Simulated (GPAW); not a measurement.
Computed results, one entry a study.

```json
{"subject": "Dielectric function and optical constants of LiF (Griceite)", "lattice_ang": [[0.0, 2.014, 2.014], [2.014, 0.0, 2.014], [2.014, 2.014, 0.0]], "atoms": [["F", 0.5, 0.5, 0.5], ["Li", 0.0, 0.0, 0.0]], "method": "DFT, LDA, plane-wave PAW (GPAW data sets), scalar-relativistic, RPA, optical limit (and 2 further levels or steps)", "program": "GPAW 26.7.0", "settings_of_one_run": "response mesh 15×15×15, line width 0.15 eV, local field cutoff 50 eV, cutoff 500 eV, RPA kernel", "cost": "3 runs, 24 s in all on 1 thread of Arm Neoverse V1, shared host (the runs of this entry)", "notes": "In this version of GPAW the matrix elements of the optical limit are incomplete, which can lower ε − 1 by up to a tenth where first-row anions or d states rule, and shift it by more in d metals. Excitons and phonon-assisted transitions are missing; LDA gaps are as a rule too small, which pulls the onset down and ε∞ up. Distinct maxima of Im ε, read by a parabola through the highest points, lie at 10.80 eV (2.6), 11.19 eV (2.5), 12.37 eV (1.6) and 13.78 eV (1.1).", "results": {"electronic_dielectric_constant_eps_infinity_mean_over_x_y_and_z_by_symmetry_where_fewer_were_run_rpa": "1.98", "main_peak_of_im_epsilon_first_axis": "10.8 eV"}}
```

```json
{"subject": "Optical response of BAs", "lattice_ang": [[0.0, 2.3885, 2.3885], [2.3885, 0.0, 2.3885], [2.3885, 2.3885, 0.0]], "atoms": [["As", 0.75, 0.75, 0.75], ["B", 0.0, 0.0, 0.0]], "method": "DFT, LDA, plane-wave PAW (GPAW data sets), scalar-relativistic, RPA, optical limit (and 1 further level or step)", "program": "GPAW 26.7.0", "settings_of_one_run": "response mesh 12×12×12, line width 0.15 eV, local field cutoff 50 eV, cutoff 500 eV, RPA kernel", "cost": "2 runs, 44 s in all on 1 thread of Arm Neoverse V1, shared host (the runs of this entry)", "notes": "Excitons and phonon-assisted transitions are missing; LDA gaps are as a rule too small, which pulls the onset down and ε∞ up. Distinct maxima of Im ε, read by a parabola through the highest points, lie at 5.50 eV (32), 6.51 eV (21) and 8.94 eV (5.3).", "results": {"electronic_dielectric_constant_eps_infinity_mean_over_x_y_and_z_by_symmetry_where_fewer_were_run_rpa": "9.71", "main_peak_of_im_epsilon_first_axis": "5.50 eV"}}
```

```json
{"subject": "Dielectric function and optical constants of MgS (Niningerite)", "lattice_ang": [[0.0, 2.6016, 2.6016], [2.6016, 0.0, 2.6016], [2.6016, 2.6016, 0.0]], "atoms": [["S", 0.5, 0.5, 0.5], ["Mg", 0.0, 0.0, 0.0]], "method": "DFT, PBE, plane-wave PAW (GPAW data sets), scalar-relativistic, RPA, optical limit", "program": "GPAW 26.7.0", "settings": "response mesh 12×12×12, line width 0.15 eV, local field cutoff 50 eV, cutoff 500 eV, RPA kernel", "cost": "1 run, 6.9 s in all on 1 thread of Arm Neoverse V1, shared host (the runs of this entry)", "notes": "Excitons and phonon-assisted transitions are missing; PBE gaps are as a rule too small, which pulls the onset down and ε∞ up. Distinct maxima of Im ε, read by a parabola through the highest points, lie at 6.23 eV (13) and 8.54 eV (6.6).", "results": {"electronic_dielectric_constant_eps_infinity_mean_over_x_y_and_z_by_symmetry_where_fewer_were_run_rpa": "5.01", "main_peak_of_im_epsilon_first_axis": "6.23 eV"}}
```

[Machine, clock and banner lines and Python warnings are left out of the logs.]

[Logs are printed without paths, hosts, clocks, repeated set-up lines and the standing remarks that a program may print on its own settings, such as how far it seeks lower states.]

[Hosts, paths, dates, database ids (printed as entryN), source tags and the programs' standing remarks are cut or masked in the printed files.]
